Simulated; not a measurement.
# ZnS with a Zn vacancy: spectral function in the small cell's zone

Wanted: the spectral function A(k,E) of ZnS with a Zn vacancy along the parent's path.

Program: an electronic-structure code. Level of theory: DFT, PBE, plane-wave PAW, default files, scalar-relativistic. Results are calculated unless marked as measured.

The database entry behind the starting cell differs from later determinations by our own check (about 0.4 % short), so it need not match the best structure at ambient conditions.

## (1) The host crystal

It takes space group P6_3mc (No. 186, hexagonal). Conventional cell: a = 3.811 Å, b = 3.811 Å, c = 6.234 Å, α = 90.00°, β = 90.00°, γ = 120.00°. Zn has 4 S at 2.31 to 2.40 Å nearest. S has 4 Zn at 2.31 to 2.40 Å nearest. Farther neighbours and most contacts between anions are not listed.

Coordinates:

```cif
data_structure
_symmetry_space_group_name_H-M 'P 1'
_symmetry_Int_Tables_number 1
_cell_length_a 3.8110
_cell_length_b 3.8110
_cell_length_c 6.2340
_cell_angle_alpha 90.000
_cell_angle_beta 90.000
_cell_angle_gamma 120.000
_cell_volume 78.41
loop_
_atom_site_label
_atom_site_type_symbol
_atom_site_fract_x
_atom_site_fract_y
_atom_site_fract_z
_atom_site_occupancy
Zn1 Zn 0.66667 0.33333 0.50000 1
Zn2 Zn 0.33333 0.66667 0.00000 1
S3 S 0.66667 0.33333 0.88500 1
S4 S 0.33333 0.66667 0.38500 1
```

## (2) The host crystal

The perfect host is the reference for the supercell.

Contents of input.yaml:

```yaml
crystal:
  lattice:
    - [3.811, 0.0, 0.0]
    - [-1.9055, 3.3004228138, 0.0]
    - [0.0, 0.0, 6.234]
  atoms:
    - { symbol: Zn, position: [0.6666666667, 0.3333333333, 0.5] }
    - { symbol: Zn, position: [0.3333333333, 0.6666666667, 0.0] }
    - { symbol: S, position: [0.6666666667, 0.3333333333, 0.885] }
    - { symbol: S, position: [0.3333333333, 0.6666666667, 0.385] }
kpoints:
  mp_grid: { grid: [12, 12, 6] }
  band_path:
    path:
      - [0.0, 0.0, 0.0]
      - [0.5, 0.0, 0.0]
      - [0.333333, 0.333333, 0.0]
      - [0.0, 0.0, 0.0]
      - [0.0, 0.0, 0.5]
      - [0.5, 0.0, 0.5]
      - [0.333333, 0.333333, 0.5]
    npoints: 11
scf:
  occupations: { method: fermi_dirac, width: 0.02 }
  n_extra_bands: 12
hamiltonian:
  xc: pbe
  pseudopotentials: { kind: paw }
output:
  forces: true
  stress: true
  dos:
    projected: true
    de: 0.05
    e_range: [-30, 12]
    nscf_kmesh: { grid: [12, 12, 6] }
  fatbands: true
```

Launch:

```
$ dft run input.yaml --threads 4 --pin off --max-ram 12288MiB --backend cpu --events-out ev --progress --plain --runs-dir out
```

Numbers of over 12 decimals in the logs are rounded to 6 here.

Output:

```text
scf.n_extra_bands = 12 over 18 filled bands (N_el = 36.0): the run solves 30 bands
Engine: dft, x86_64-unknown-linux-gnu
Pseudopotentials: kind: paw
Pseudopotential: Zn, paw, valence charge 12, recommended cutoff 420 eV (normal), Zn.paw
Pseudopotential: S, paw, valence charge 6, recommended cutoff 420 eV (normal), S.paw
Functional definition: PBE
  parameter kappa = 0.804
  parameter beta = 0.066725
  exchange = pbe_x(kappa = kappa, mu = beta*pi^2/3)
  correlation = pbe_c(beta = beta)
Crystal: 4 atoms, lattice volume = 78.411 Å³
Basis set: ecut = 420 eV, 1521 PW (Γ), exchange–correlation on 54×54×90 points (8 copies of the dense FFT grid, shifted against one another)
Bands: 30, of which v1, the nominal top of the filled ones, is band 18 counted from 1 (17 counted from 0)
Symmetry: 12 space group operations
Space group: P63mc (ITA 186), of the structure as read, at distance tolerance 4.3e-5 Å
k-points: 76 of 864 (time reversal used)
Non-local potential: Zn, projectors of the file, l = 0: 2, l = 1: 2, l = 2: 3, l = 3: 1
Non-local potential: S, projectors of the file, l = 0: 2, l = 1: 2, l = 2: 2
PAW form: soft (Blöchl's): semilocal exchange-correlation on the pseudo side does not see the compensation charge
PAW one-centre angular grid: Zn, 590 points (default); XC on 64 Gauss nodes
PAW one-centre angular grid: S, 110 points (default); XC on 64 Gauss nodes
Initial density: superposition of atomic densities (neutral atoms: chi_scale 0, normalization atom), corrected by the library's trained network
Initial wavefunctions: pseudopotential atomic-orbital guess
Functional: x = pbe(κ = 0.804, μ = 0.219515), c = pbe(β = 0.066725)
SCF iter   1: F=—  HF=-8445.420636 eV  |F-HF|=—  |Δ(HF+E_count)|=         —  Δρ=4.75e-4  dr2=1.13e-4  ethr=1.77e-3  ⟨swp⟩=6.4  Hψ=11440  notcnv=0  defer=52
preconditioner: auto → Resta (q_TF=auto, 2.396 Å⁻¹)  ε∞=4.2  [insulator: Δε(μ)=2.243 eV  Ē_g=13.958 eV  σ=0.020 eV  W_gap=1.00  n_scr=22 (ndim 8)  ℏωp=25.2 eV  f_vac=0.040  D(μ)=0.00/eV (n_scr^D=0)  ε∞_Penn≈4.2]
SCF iter   2: F=—  HF=-8445.420743 eV  |F-HF|=—  |Δ(HF+E_count)|=   1.06e-4  Δρ=5.22e-4  dr2=1.80e-4  ethr=3.14e-7  ⟨swp⟩=2.5  Hψ=4628  notcnv=0  defer=282
SCF iter   3: F=—  HF=-8445.420772 eV  |F-HF|=—  |Δ(HF+E_count)|=   2.94e-5  Δρ=2.18e-4  dr2=3.69e-5  ethr=3.14e-7  ⟨swp⟩=2.0  Hψ=3063  notcnv=0  defer=282
SCF iter   4: F=—  HF=-8445.420750 eV  |F-HF|=—  |Δ(HF+E_count)|=   2.21e-5  Δρ=1.09e-4  dr2=9.64e-6  ethr=1.02e-7  ⟨swp⟩=2.0  Hψ=3227  notcnv=0  defer=282
SCF iter   5: F=—  HF=-8445.420747 eV  |F-HF|=—  |Δ(HF+E_count)|=   3.30e-6  Δρ=3.75e-5  dr2=9.55e-7  ethr=2.68e-8  ⟨swp⟩=2.0  Hψ=3075  notcnv=0  defer=282
SCF iter   6: F=-8445.420747 eV  HF=-8445.420747 eV  |F-HF|=2.85e-8  |Δ(HF+E_count)|=   3.90e-7  Δρ=1.16e-5  dr2=7.68e-8  ethr=2.78e-10  ⟨swp⟩=7.6  Hψ=11466  notcnv=0
SCF 1 converged in 6 iterations: F = -8445.420747 eV  dr2 = 7.68e-8
  greatest PAW one-centre occupation: 0.984 electrons in one spin orbital (limit 2), on the Zn atom at site 1 (counted from 0), in its partial waves of l = 2
NSCF: frozen V_eff on 67 k-points
NSCF: frozen V_eff on 76 k-points
SCF converged after 6 iterations
Free energy (F): -8445.420747 eV
Harris-Foulkes:  -8445.420747 eV  (|F-HF|=2.85e-8)
Internal energy: -8445.420747 eV  (E = F + TS)
E sigma→0 (E₀):  -8445.420747 eV
Fermi energy:    6.999834 eV
--- Per-component energies (eV) ---
  E_band       = 12.305056
  E_kinetic    = 477.238509
  E_local      = -4081.363680  (includes V_loc(G=0)·N_el)
  E_nonlocal   = 1285.434153
  E_hartree    = 1707.465600
  E_xc         = -469.097648
  E_vxc        = -279.502801  (∫ρ·V_xc dr)
  E_paw        = -4856.933519  (= ΣΔE_a)
  E_vpaw       = -804.425504  (= ΣTr[D̂ρ^β])
  E_aug_tail   = -0.000743  (compensation charges beyond the density's cutoff)
  E_ewald      = -2508.163419
  E_smearing   = -0.000000  (= −TS)
  E_closure    = -0.000000  (closes the sum)
  Σ components = -8445.420747   (vs F -8445.420747, Δ=0.00e0)
--- Forces (eV/Å), atoms counted from 1 ---
  atom   1  Zn     0.00000000     0.00000000     0.31933637
  atom   2  Zn    -0.00000000    -0.00000000     0.31933637
  atom   3  S      0.00000000     0.00000000    -0.31934844
  atom   4  S     -0.00000000    -0.00000000    -0.31934844
  max |Σ_I F_I| component: 2.41e-5 eV/Å
--- Stress (GPa, compression-positive) ---
        3.004755      -0.000000      -0.000000
       -0.000000       3.004755      -0.000000
        0.000000       0.000000       0.983994
  P = ⅓ Tr σ = 2.3312 GPa (23.312 kbar)
--- Band table (eV; the first three rows and the last of 76) ---
  k-point 0: bands = [... 14 lower, 5.0086, 5.8550, 5.8550, 5.8659, 8.1135, 8.8580, 12.1423, 12.1423, ... 8 higher]
  k-point 1: bands = [... 14 lower, 5.0611, 5.2936, 5.7934, 5.7934, 8.6116, 8.9329, 12.1782, 12.1782, ... 8 higher]
  k-point 2: bands = [... 14 lower, 5.2071, 5.2071, 5.6293, 5.6293, 9.1396, 9.2778, 12.0977, 12.3105, ... 8 higher]
  k-point 75: bands = [... 14 lower, 2.7566, 2.7566, 4.6120, 4.6120, 10.3982, 10.3982, 12.3351, 12.3351, ... 8 higher]
```

Wall time 5.6 s (4 threads of Intel Xeon 6975P-C (Granite Rapids), shared host); peak memory 0.51 GiB; 19 s of CPU time.

Reading the cycles: dr2 is the Hartree energy of the density residual (eV), the measure of convergence; HF is the Harris–Foulkes estimate of the energy, which meets the free energy F at convergence.

This step gave:

| Item | Value |
| --- | --- |
| free energy | -8445.4207 eV |
| Fermi energy | 7.000 eV |
| symmetry operations | 12 |
| pressure | 2.331 GPa |
| gap on the k-mesh | 2.248 eV |
| zero of energy | valence-band maximum |
| share of occupied states in no projected shell | 0.0106 of the occupied states in the window |
| gap on the path | 2.248 eV |
| least direct gap on the path | 2.248 eV |
| valence top on path | 0 eV |

The electronic bands at the labelled points (eV, zero at the valence-band maximum; v1 is the highest filled band, c1 the lowest empty one):

```csv
point,v4,v3,v2,v1,c1,c2,c3,c4
Γ,-0.86,-0.01,-0.01,0.00,2.25,2.99,6.28,6.28
0.45 of the way,-2.01,-1.52,-0.44,-0.44,3.82,4.08,5.92,6.56
M,-3.15,-2.25,-1.56,-0.98,3.61,4.26,5.17,7.11
0.45 of the way,-3.22,-2.64,-1.70,-1.54,4.66,4.79,5.12,7.04
K,-3.87,-2.21,-2.21,-2.21,4.47,5.91,5.91,7.88
0.55 of the way,-2.47,-1.82,-0.78,-0.56,4.23,4.79,5.61,6.22
Γ,-0.86,-0.01,-0.01,0.00,2.25,2.99,6.28,6.28
0.55 of the way,-0.72,-0.72,-0.17,-0.17,3.19,3.22,6.22,6.38
A,-0.45,-0.45,-0.45,-0.45,3.51,3.51,6.70,6.70
0.45 of the way,-1.61,-1.61,-1.02,-1.02,4.38,4.38,5.74,5.74
L,-1.66,-1.66,-1.53,-1.53,3.61,3.61,5.13,5.13
0.45 of the way,-2.39,-2.39,-1.35,-1.35,4.16,4.16,5.67,5.67
H,-3.11,-3.11,-1.25,-1.25,4.53,4.53,6.47,6.47
```

Of the projections kept (Zn s, Zn d, S s, S p, not projected), the largest for each band there; the rest of the weight can lie on other orbitals:

```csv
point,v4,v3,v2,v1,c1,c2,c3,c4
Γ,S p 0.87,S p 0.89,S p 0.89,S p 0.90,Zn s 0.63,Zn s 0.56,not projected 0.99,not projected 0.99
M,S p 0.86,S p 0.91,S p 0.85,S p 0.89,not projected 0.55,Zn s 0.53,not projected 0.92,not projected 0.98
K,S p 0.91,S p 0.85,S p 0.87,S p 0.87,not projected 0.97,Zn s 0.55,Zn s 0.55,not projected 0.99
Γ,S p 0.87,S p 0.89,S p 0.89,S p 0.90,Zn s 0.63,Zn s 0.56,not projected 0.99,not projected 0.99
A,S p 0.88,S p 0.88,S p 0.88,S p 0.88,Zn s 0.49,Zn s 0.49,not projected 0.98,not projected 0.98
L,S p 0.89,S p 0.89,S p 0.87,S p 0.87,not projected 0.51,not projected 0.51,not projected 0.79,not projected 0.79
```

This run's widths, added to any smearing of the DOS itself: Gaussian 0.6 eV, Lorentzian 0.1 eV plus 0.03 an eV of depth. Intensity against binding energy, zero at the valence-band maximum; values in % of the maximum within 13 eV:

```csv
binding energy (eV),21.2 eV,100 eV,900 eV,1486.7 eV,5950 eV
-1,0.611,0.170,0.180,0.196,0.328
0,6.16,0.830,0.894,1.02,1.67
1,43.6,4.98,5.45,6.32,10.9
2,39.0,4.72,5.22,6.12,12.0
3,23.2,3.60,4.04,4.76,11.1
4,17.5,4.67,5.26,6.15,16.8
5,19.4,11.2,11.6,12.2,20.3
6,98.8,99.5,99.5,99.5,99.5
7,10.2,9.39,9.42,9.47,10.0
8,1.66,1.51,1.55,1.59,2.14
9,0.730,0.663,0.719,0.791,1.65
10,0.419,0.419,0.534,0.684,2.47
11,-,0.491,0.929,1.50,8.24
12,-,3.01,7.66,13.7,85.3
13,-,1.03,2.70,4.89,31.6
14,-,0.208,0.423,0.703,4.10
```

Recipe: projected DOS times atomic cross section and asymmetry factor (linear light, 54.7° from the polarisation), occupied states only, Fermi edge at 20 K, a Lorentzian width of 0.1 eV growing by 0.03 eV per eV of binding energy, and a resolution of 0.6 eV. Curves are cut 10 eV under the photon energy, above any shell that the free atom's threshold puts out of reach, or at the lower edge of the window: 11 eV at 21.2 eV, 14.7 eV at 100 eV, 14.7 eV at 900 eV, 14.7 eV at 1486.7 eV and 14.7 eV at 5950 eV. Matrix elements of the solid and inelastic losses aren't modelled, nor non-dipole terms, which matter above 3 keV.

How the area divides among the shells (%):

```csv
shell,21.2 eV,100 eV,900 eV,1486.7 eV,5950 eV
Zn 4s,0.1,0.2,1.0,2.1,11.3
Zn 3d,40.7,89.6,83.4,76.0,36.9
S 3s,0.0,2.5,7.3,12.6,42.6
S 3p,59.0,7.7,8.2,9.2,9.0
```

Cross sections used, in Mb an electron:

```csv
shell,21.2 eV,100 eV,900 eV,1486.7 eV,5950 eV
Zn 4s,0.018,0.026,1.0e-3,4.0e-4,2.2e-5
Zn 3d,0.39,0.78,0.006,0.0011,5.4e-6
S 3s,-,0.12,0.0028,9.8e-4,3.4e-5
S 3p,1.1,0.13,0.0011,2.5e-4,2.5e-6
```

At this level the gap is 2.25 eV on the path.

[end of part 1 of 4]

[Logs are printed without paths, hosts, clocks, repeated set-up lines and the standing remarks that a program may print on its own settings, such as how far it seeks lower states.]

[Hosts, paths, dates, database ids (printed as entryN), source tags and the programs' standing remarks are cut or masked in the printed files.]

[Maps of the electrostatic potential energy from the program leave out the sawtooth potential of an applied field or a dipole correction, so their vacuum need not be flat; work functions include it.]
